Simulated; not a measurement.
**Where V_Mg puts its levels in the gap of MgS (F-43m)**

Aim: at which Fermi levels does V_Mg in MgS (F-43m) change its charge? The model is a cell of 54 host atoms with 1 Mg taken out.

Main program and level: unnamed code; place-levels on r2SCAN runs: charge-transition levels and formation energies with image-charge correction and potential alignment at the atomic sites; PAW set soft_1.

## (1) Set-up

The cell holds 53 atoms: 26 Mg and 27 S. Its edges and angles: a = 12.014 Å, b = 12.014 Å, c = 12.014 Å, α = 60.0°, β = 60.0°, γ = 60.0°. It derives from MgS (space group F-43m). Nearest the centre at fractional (0.333, 0.667, 0.667): S34 at 2.45 Å, S30 at 2.45 Å, S18 at 2.45 Å, S35 at 2.45 Å, Mg29 at 4.00 Å, Mg33 at 4.00 Å, Mg13 at 4.00 Å, Mg25 at 4.00 Å.

As a file:

```xyz
53
Lattice="0.0000 8.4952 8.4952 8.4952 0.0000 8.4952 8.4952 8.4952 0.0000" Properties=species:S:1:pos:R:3 pbc="T T T"
Mg    0.0000    0.0000    0.0000
S     1.4159    1.4159    1.4159
Mg    2.8317    2.8317    0.0000
S     4.2476    4.2476    1.4159
Mg    5.6634    5.6634    0.0000
S     7.0793    7.0793    1.4159
Mg    2.8317    0.0000    2.8317
S     4.2476    1.4159    4.2476
Mg    5.6634    2.8317    2.8317
S     7.0793    4.2476    4.2476
Mg    8.4952    5.6634    2.8317
S     9.9110    7.0793    4.2476
Mg    5.6634    0.0000    5.6634
S     7.0793    1.4159    7.0793
Mg    8.4952    2.8317    5.6634
S     9.9110    4.2476    7.0793
Mg   11.3269    5.6634    5.6634
S    12.7427    7.0793    7.0793
Mg    0.0000    2.8317    2.8317
S     1.4159    4.2476    4.2476
Mg    2.8317    5.6634    2.8317
S     4.2476    7.0793    4.2476
Mg    5.6634    8.4952    2.8317
S     7.0793    9.9110    4.2476
Mg    2.8317    2.8317    5.6634
S     4.2476    4.2476    7.0793
Mg    5.6634    5.6634    5.6634
S     7.0793    7.0793    7.0793
Mg    8.4952    8.4952    5.6634
S     9.9110    9.9110    7.0793
Mg    5.6634    2.8317    8.4952
S     7.0793    4.2476    9.9110
Mg    8.4952    5.6634    8.4952
S     9.9110    7.0793    9.9110
S    12.7427    9.9110    9.9110
Mg    0.0000    5.6634    5.6634
S     1.4159    7.0793    7.0793
Mg    2.8317    8.4952    5.6634
S     4.2476    9.9110    7.0793
Mg    5.6634   11.3269    5.6634
S     7.0793   12.7427    7.0793
Mg    2.8317    5.6634    8.4952
S     4.2476    7.0793    9.9110
Mg    5.6634    8.4952    8.4952
S     7.0793    9.9110    9.9110
Mg    8.4952   11.3269    8.4952
S     9.9110   12.7427    9.9110
Mg    5.6634    5.6634   11.3269
S     7.0793    7.0793   12.7427
Mg    8.4952    8.4952   11.3269
S     9.9110    9.9110   12.7427
Mg   11.3269   11.3269   11.3269
S    12.7427   12.7427   12.7427
```

Screening for the image-charge correction: ε∞ = 4.14, ε0 = 6.73, computed on the host (DFPT, PBEsol, on the r2SCAN cell), and a cell off the functional's own equilibrium shifts the ionic part.

The cell's shortest repeat is 12.0 Å.

## (2) Charge states

A transition level is the Fermi level at which two charge states cost the same, so each charge needs its own total energy, at its own relaxed structure.

Random displacements of about 0.05 Å break the site symmetry at the start, so that the relaxation can reach a distorted minimum if there is one. Forces are taken at one point at (¼, ¼, ¼). The cell holds 2 electrons more than the neutral one, with a uniform background that keeps it neutral on the whole.

The sampling was tested on the host first: at the k-points planned (1x1x1 shifted 0.25 0.25 0.25) its energy lies 0.020 eV an atom from the dense-mesh value, under the bound of 0.02 eV set for this test; that bounds the host's error, not the defect's.

One state's input; the others differ in charge, spin, start and seed, and in occupations where the table says so.

qm2.relax/input.yaml

```yaml
crystal:
  lattice:
    - [0.0, 2.83172021, 2.83172021]
    - [2.83172021, 0.0, 2.83172021]
    - [2.83172021, 2.83172021, 0.0]
  atoms:
    - { symbol: Mg, position: [0.0, 0.0, 0.0] }
    - { symbol: S, position: [0.25, 0.25, 0.25] }
  supercell: [3, 3, 3]
  defects: [{ vacancy: 34 }]
total_charge: -2
basis:
  ecutwfc: 500
  xc_grid: 2
hamiltonian:
  xc: r2scan
  pseudopotentials: { kind: paw, paw: { folder: soft_1 } }
kpoints:
  mp_grid: { grid: [1, 1, 1], shift: [0.25, 0.25, 0.25] }
scf:
  occupations: { method: fixed }
  max_iter: 60
output:
  forces: true
  charged_corrections: { epsilon: 4.14, static_epsilon: 6.73 }
relax:
  f_tol: 0.02
  max_steps: 80
  random_displacement: { amplitude: 0.05, seed: 4848 }
checkpoint:
  write: "../qm2.relax.run"
  compress: false
  write_wavefunctions: true
  write_every: 100000
```

Run with:

```
dft run input.yaml --threads 4 --pin off --max-ram 15073MiB --backend cpu --events-out ev --progress --plain --runs-dir out
```

Defect states can disperse in a cell of this size, so the energy is taken again at a 2×2×2 shifted mesh, on the relaxed structure.

The run of this state that the levels use, under r2SCAN:

qm2.point/input.yaml

```yaml
crystal:
  checkpoint: "../qm2.relax.run"
  host: checkpoint
total_charge: -2
basis:
  ecutwfc: 500
  xc_grid: 2
hamiltonian:
  xc: r2scan
  pseudopotentials: { kind: paw, paw: { folder: soft_1 } }
kpoints:
  mp_grid: { grid: [2, 2, 2], shift: [0.5, 0.5, 0.5] }
scf:
  occupations: { method: fermi_dirac, width: 0.01 }
  max_iter: 60
output:
  forces: true
  eigenvalues: true
  charged_corrections:
    epsilon: 4.14
    static_epsilon: 6.73
    defect_position: [0.333333, 0.666667, 0.666667]
  eigenstates: { localisation: true }
  populations: true
checkpoint:
  read: "../qm2.relax.run"
  write: "../qm2.point.run"
  compress: false
  write_wavefunctions: false
  write_every: 100000
```

Relaxations under r2SCAN at one point at (¼, ¼, ¼); times on 4 threads of Arm Neoverse V2, shared host:

| charge | moment (μB) | occupations | outcome | steps | largest displacement against the far atoms (Å) | time |
| --- | --- | --- | --- | --- | --- | --- |
| −2 | 0 | fixed | converged | 4 | 0.09 | 89 s |
| −1 | 1 | fixed | not converged | - | - | 2.9 min |
| −1 | 1 | fermi-dirac | converged | 6 | 0.13 | 9.7 min |
| 0 | 0 | fixed | not converged | - | - | 81 s |
| 0 | 0 | fermi-dirac | converged | 6 | 0.30 | 4.3 min |
| 0 | 2 | fixed | converged | 11 | 0.24 | 14 min |
| +1 | 1 | fixed | converged | 7 | 0.40 | 8 min |
| +1 | 3 | fixed | converged | 5 | 0.34 | 5.3 min |

Single points under r2SCAN at a 2×2×2 shifted mesh; times on 4 threads of Arm Neoverse V2, shared host:

| charge | moment (μB) | occupations | outcome | time |
| --- | --- | --- | --- | --- |
| −2 | 0 | fermi-dirac | converged | 2 min |
| −1 | 1 | fermi-dirac | converged | 6.6 min |
| 0 | 0 | fermi-dirac | converged | 3.3 min |
| 0 | 2 | fermi-dirac | converged | 7.4 min |
| +1 | 1 | fermi-dirac | converged | 6.4 min |
| +1 | 3 | fermi-dirac | converged | 6.2 min |

Distances (Å) from the ideal centre to the nearest atoms after relaxation with r2SCAN:

| charge | moment (μB) | 1. | 2. | 3. | 4. | 5. | 6. |
| --- | --- | --- | --- | --- | --- | --- | --- |
| −2 | 0 | S 2.45 | S 2.47 | S 2.48 | S 2.48 | Mg 3.92 | Mg 3.93 |
| −1 | 1 | S 2.41 | S 2.53 | S 2.53 | S 2.58 | Mg 3.93 | Mg 3.93 |
| 0 | 0 | S 2.51 | S 2.53 | S 2.55 | S 2.75 | Mg 3.97 | Mg 3.97 |
| 0 | 2 | S 2.30 | S 2.67 | S 2.69 | S 2.69 | Mg 3.90 | Mg 3.90 |
| +1 | 1 | S 2.56 | S 2.57 | S 2.79 | S 2.85 | Mg 4.01 | Mg 4.01 |
| +1 | 3 | S 2.66 | S 2.66 | S 2.67 | S 2.79 | Mg 4.04 | Mg 4.04 |

## (3) place-levels, r2SCAN

A charged cell interacts with its images and the background, and its potential has another zero than the host's. place-levels removes the first by a point-charge model, screened by the static dielectric constant since the ions have relaxed around the charge, and the second by comparing potentials at atoms far from the defect.

The host is a run of the defect-free crystal in the same cutoffs, grids and k-points, so that basis and sampling errors cancel in part in the differences. The host is run in a cell of 2 atoms on a matching mesh. Its band edges are searched through the zone by a band path, so the gap is smaller than, or equal to, that on the mesh. Chemical potentials are energies per atom of Mg (hcp), run with the same functional and cutoff.

levels.point.yaml

```yaml
host:
  run: host.point.run
states: [qm2.point.run, qm1_M1.point.run, q0.point.run, q0_M2.point.run, qp1_M1.point.run, qp1_M3.point.run]
geometry_from:
  qm2.point.run: qm2.relax.run
  qm1_M1.point.run: qm1_M1.relax_smeared.run
  q0.point.run: q0.relax_smeared.run
  q0_M2.point.run: q0_M2.relax.run
  qp1_M1.point.run: qp1_M1.relax.run
  qp1_M3.point.run: qp1_M3.relax.run
  host.point.run: host.relax.run
chemical_potentials:
  Mg:
    energy: -1926.407918
    dataset: "<sha256 of the dataset>"
epsilon: 4.14
static_epsilon: 6.73
vertical:
  - { from: qm2.point.run, to: qm2.point_neutral.run }
  - { from: qm1_M1.point.run, to: qm1_M1.point_neutral.run }
  - { from: qp1_M1.point.run, to: qp1_M1.point_neutral.run }
  - { from: qp1_M3.point.run, to: qp1_M3.point_neutral.run }
```

Run with:

```
dft place-levels levels.point.yaml -- --threads 4 --pin off --max-ram 15073MiB
```

Numbers of over 12 decimals in the logs are rounded to 6 here.

Output:

```text
[... repeated set-up lines and file paths are left out, and long positions are rounded to six places ...]
(+1/0) 0.273 eV above the valence edge, 3.869 eV under the conduction edge
(0/-1) 0.954 eV above the valence edge, 3.189 eV under the conduction edge
(-1/-2) 1.678 eV above the valence edge, 2.465 eV under the conduction edge
formation energy of charge +1: +6.448 eV with the Fermi level at the valence edge
formation energy of charge 0: +6.721 eV with the Fermi level at the valence edge
formation energy of charge -1: +7.675 eV with the Fermi level at the valence edge
formation energy of charge -2: +9.353 eV with the Fermi level at the valence edge
vertical -2 to 0: no energy, since no alignment is typed
  the change from vertical[0].from (qm2.point.run) to vertical[0].to (qm2.point_neutral.run): by its potential at epsilon 4.14 it stands at 0.404 0.738 0.738, with an rms radius of about 2.9 Å (1.7 1.6 1.7 Å across the planes of the cell's vectors); [...]
vertical -1 to 0: no energy, since no alignment is typed
  the change from vertical[1].from (qm1_M1.point.run) to vertical[1].to (qm1_M1.point_neutral.run): by its potential at epsilon 4.14 it stands at 0.421 0.758 0.754, with an rms radius of about 2.6 Å (1.5 1.5 1.5 Å across the planes of the cell's vectors); [...]
vertical +1 to 0: no energy, since no alignment is typed
  the change from vertical[2].from (qp1_M1.point.run) to vertical[2].to (qp1_M1.point_neutral.run): by its potential at epsilon 4.14 it stands at 0.358 0.739 0.737, with an rms radius of about 1.7 Å (1.4 0.7 0.7 Å across the planes of the cell's vectors); [...]
vertical +1 to 0: no energy, since no alignment is typed
  the change from vertical[3].from (qp1_M3.point.run) to vertical[3].to (qp1_M3.point_neutral.run): by its potential at epsilon 4.14 it stands at 0.390 0.724 0.725, with an rms radius of about 1.7 Å (1.0 1.0 1.0 Å across the planes of the cell's vectors); [...]
  edges by r2scan, gap 4.143 eV; the host is sampled to repeats of 24.03 Å
  the defect's cells are sampled to repeats of 24.03 Å, like sampling
  charge +1: -74628.6430 eV with its correction of +0.023 eV, at epsilon 6.73, aligned at sites: -0.2653 eV, mean over 19 atomic sites at or beyond 6.01 Å from the defect at [0.3333, 0.6667, 0.6667], with +0.000000 for the charge's moments and without [...]
  charge 0: +0.000 eV for its dipole among its images, +0.000 omitted
  charge -1: -74621.7932 eV with its correction of +0.485 eV, at epsilon 6.73, aligned at sites: -0.1966 eV, mean over 19 atomic sites at or beyond 6.01 Å from the defect at [0.3333, 0.6667, 0.6667], with +0.000000 for the charge's moments and without [...]
  states[1] (qm1_M1.point.run): levels filled in part (TS 0.010 eV): its energy is of no whole electron's
  charge -2: -74617.3043 eV with its correction of +1.491 eV, at epsilon 6.73, aligned at sites: -0.1680 eV, mean over 19 atomic sites at or beyond 6.01 Å from the defect at [0.3333, 0.6667, 0.6667], with +0.000000 for the charge's moments and without [...]
  charge +1: states[4] (qp1_M1.point.run) stands 0.058 eV higher, with a moment of 1.00 μB against 3.00
  charge 0: states[2] (q0.point.run) stands 0.328 eV higher, with a moment of 0.00 μB against 2.00
  states[2] (q0.point.run): levels filled in part (TS 0.020 eV): its energy is of no whole electron's
  of states[5] (qp1_M3.point.run): its alignment with the host at atomic sites is doubtful: the mean over the far sites moves by -0.1528 eV from their farther parts to their nearer, more than 0.05 eV. [...]
  of states[3] (q0_M2.point.run): its alignment with the host at atomic sites is doubtful: the mean over the far sites moves by -0.0597 eV from their farther parts to their nearer, more than 0.05 eV. [...]
  of states[1] (qm1_M1.point.run): its alignment with the host at atomic sites is doubtful: the mean over the far sites moves by +0.0502 eV from their farther parts to their nearer, more than 0.05 eV. [...]
  of states[0] (qm2.point.run): it parts from the run that its charge is read beside by 2 carriers, of which the mean alone is read, by its potential at epsilon 4.14, taken for that of held ions (one typed too small widens it): that is narrow, but one of them [...]
  of states[4] (qp1_M1.point.run): its alignment with the host at atomic sites is doubtful: the mean over the far sites moves by -0.1531 eV from their farther parts to their nearer, more than 0.05 eV. [...]
  of states[2] (q0.point.run): its alignment with the host at atomic sites is doubtful: the mean over the far sites moves by -0.1019 eV from their farther parts to their nearer, more than 0.05 eV. [...]
  of vertical[0].from (qm2.point.run): it parts from the run that its charge is read beside by 2 carriers, of which the mean alone is read, by its potential at epsilon 4.14, taken for that of held ions (one typed too small widens it): that is narrow, but one [...]
  vertical[0].to (qm2.point_neutral.run): levels filled in part (TS 0.025 eV): its energy is of no whole electron's
  vertical[1].from (qm1_M1.point.run): levels filled in part (TS 0.010 eV): its energy is of no whole electron's
  of vertical[1].from (qm1_M1.point.run): stability_check_not_made
  vertical[1].to (qm1_M1.point_neutral.run): levels filled in part (TS 0.024 eV): its energy is of no whole electron's
  of vertical[2].from (qp1_M1.point.run): stability_check_not_made
  vertical[2].to (qp1_M1.point_neutral.run): levels filled in part (TS 0.024 eV): its energy is of no whole electron's
  of vertical[3].from (qp1_M3.point.run): stability_check_not_made
  vertical[3].to (qp1_M3.point_neutral.run): levels filled in part (TS 0.024 eV): its energy is of no whole electron's
```

The job ended after 0.52 s (4 threads of Arm Neoverse V2, shared host).

Levels between the charges placed, in eV above the valence top:

|  | gap (eV) | (+1/0) | (0/−1) | (−1/−2) |
| --- | --- | --- | --- | --- |
| r2SCAN | 4.14 | 0.27 | 0.95 | 1.68 |

Corrections by state:

| charge | moment (μB) | image terms and alignment (eV) | band filling (eV) | ε used | over the lowest of its charge, as the program ranks them, band filling apart (eV) |
| --- | --- | --- | --- | --- | --- |
| +1 | 3.0 | 0.023 | - | 6.73 | 0.000 |
| 0 | 2.0 | 0.000 | - | - | 0.000 |
| −1 | 1.0 | 0.485 | - | 6.73 | 0.000 |
| −2 | 0.0 | 1.491 | - | 6.73 | 0.000 |
| +1 | 1.0 | 0.024 | - | 6.73 | 0.058 |
| 0 | 0.0 | 0.000 | - | - | 0.328 |

The charged structures listed were also run neutral, and place-levels reads from each pair, by the potential or the spins, how wide the charge is by which they differ; that can be the carrier of either run.

| charge | rms radius (Å) | spread where it is widest against the cell (Å) | wide from (Å) | reading |
| --- | --- | --- | --- | --- |
| +1 | 1.7 | 0.99 | 1.70 | narrow |
| −1 | 2.6 | 1.54 | 1.70 | narrow |
| −2 | 2.9 | 1.65 | 1.70 | narrow |

The neutral runs of these pairs need not share the spin of the lowest neutral state, and very wide values only mean spread over the cell.

From the program's caveats on the states, each cut to its opening words:

- charge +1 (3 μB): its alignment with the host at atomic sites is doubtful: the mean over the far sites moves by -0.1528 eV from their farther parts to their nearer, more than [...]
- charge +1 (3 μB), 0 (2 μB), −1 (1 μB), +1 (1 μB): flagged: stability check not made
- charge 0 (2 μB): its alignment with the host at atomic sites is doubtful: the mean over the far sites moves by -0.0597 eV from their farther parts to their nearer, more than [...]
- charge −1 (1 μB): its alignment with the host at atomic sites is doubtful: the mean over the far sites moves by +0.0502 eV from their farther parts to their nearer, more than [...]
- charge −2: it parts from the run that its charge is read beside by 2 carriers, of which the mean alone is read, by its potential at epsilon 4.14, taken for that of held [...]
- charge −2: its alignment with the host at atomic sites is doubtful: the mean over the far sites moves by +0.1540 eV from their farther parts to their nearer, more than [...]
- charge +1 (1 μB): its alignment with the host at atomic sites is doubtful: the mean over the far sites moves by -0.1531 eV from their farther parts to their nearer, more than [...]
- charge 0: its alignment with the host at atomic sites is doubtful: the mean over the far sites moves by -0.1019 eV from their farther parts to their nearer, more than [...]

The host's formation energy from the elements is -1.647 eV per atom; it sets how far the chemical potentials can move.

Limit set by the element alone; other compounds of these elements are not counted. Chemical potentials from the elements' reference states: Mg 0.00 eV, S -3.29 eV. Formation energies (Mg-rich), with the Fermi level at the valence top and at the conduction bottom (gap 4.14 eV):

| charge | at valence top (eV) | at conduction bottom (eV) | correction included (eV) |
| --- | --- | --- | --- |
| +1 | 6.45 | 10.59 | 0.02 |
| 0 | 6.72 | 6.72 | 0.00 |
| −1 | 7.68 | 3.53 | 0.49 |
| −2 | 9.35 | 1.07 | 1.49 |

Fermi level (eV), lowest formation energy (eV) and a bar from the least value:
```
     0.00       6.45 #############################
     0.38       6.72 ##############################
     0.75       6.72 ##############################
     1.13       6.55 #############################
     1.51       6.17 ###########################
     1.88       5.59 ########################
     2.26       4.83 ####################
     2.64       4.08 ################
     3.01       3.33 ############
     3.39       2.57 ########
     3.77       1.82 ####
     4.14       1.07
```

Limit set by the element alone; other compounds of these elements are not counted. Chemical potentials from the elements' reference states: S 0.00 eV, Mg -3.29 eV. Formation energies (S-rich), with the Fermi level at the valence top and at the conduction bottom (gap 4.14 eV):

| charge | at valence top (eV) | at conduction bottom (eV) | correction included (eV) |
| --- | --- | --- | --- |
| +1 | 3.15 | 7.30 | 0.02 |
| 0 | 3.43 | 3.43 | 0.00 |
| −1 | 4.38 | 0.24 | 0.49 |
| −2 | 6.06 | -2.23 | 1.49 |

| Fermi level (eV) | lowest formation energy (eV) |
| --- | --- |
| 0.00 | 3.15 |
| 0.38 | 3.43 |
| 0.75 | 3.43 |
| 1.13 | 3.25 |
| 1.51 | 2.88 |
| 1.88 | 2.30 |
| 2.26 | 1.54 |
| 2.64 | 0.78 |
| 3.01 | 0.03 |
| 3.39 | -0.72 |
| 3.77 | -1.47 |
| 4.14 | -2.23 |

## (4) Outcome

| Quantity | Value |
| --- | --- |
| gap of the host | 4.14 eV (r2SCAN) |
| level (plus 1/0) | 0.27 eV above the valence top |
| level (0/minus 1) | 0.95 eV above the valence top |
| level (minus 1/minus 2) | 1.68 eV above the valence top |
| lowest of the charges placed, just above the valence top (0.02 eV) | +1 |
| lowest of the charges placed, just below the conduction bottom (0.02 eV) | −2 |
| lowest formation energy at mid-gap of the charges run, Mg-rich | 5.21 eV |
| lowest formation energy at mid-gap of the charges run, S-rich | 1.92 eV |

Of the charges placed (−2, −1, 0 and +1), the lowest changes at 0.27 eV (+1/0), 0.95 eV (0/−1) and 1.68 eV (−1/−2) above the valence top, in a gap of 4.14 eV. Charges above +1 and below −2 were not placed, so these runs say nothing of levels that involve them. States placed: +1 at 3 μB and 1 μB; 0 at 2 μB and 0 μB; −1 at 1 μB; −2 at 0 μB. Other spin states or structures, where not listed, weren't placed. The program doubts the alignment of potentials for at least one state, a sign that the cell is small. Limits: r2SCAN makes the gap too small and tends to spread out bound carriers; force components of up to 0.22 eV/Å remain in a run at the final settings.

[Logs are printed without paths, hosts, clocks, repeated set-up lines and the standing remarks that a program may print on its own settings, such as how far it seeks lower states.]

[Hosts, paths, dates, database ids (printed as entryN), source tags and the programs' standing remarks are cut or masked in the printed files.]

[Where a table of states has a column of steps, it counts the stored structures, which are thinned; the runs took as many ionic steps or more.]

[A defect's name tells the site on which it was built; relaxed atoms can leave that site.]

[For some hosts the program warned that the k-mesh of the response run may be too coarse for force constants and the static dielectric constant; such warnings are not shown here.]
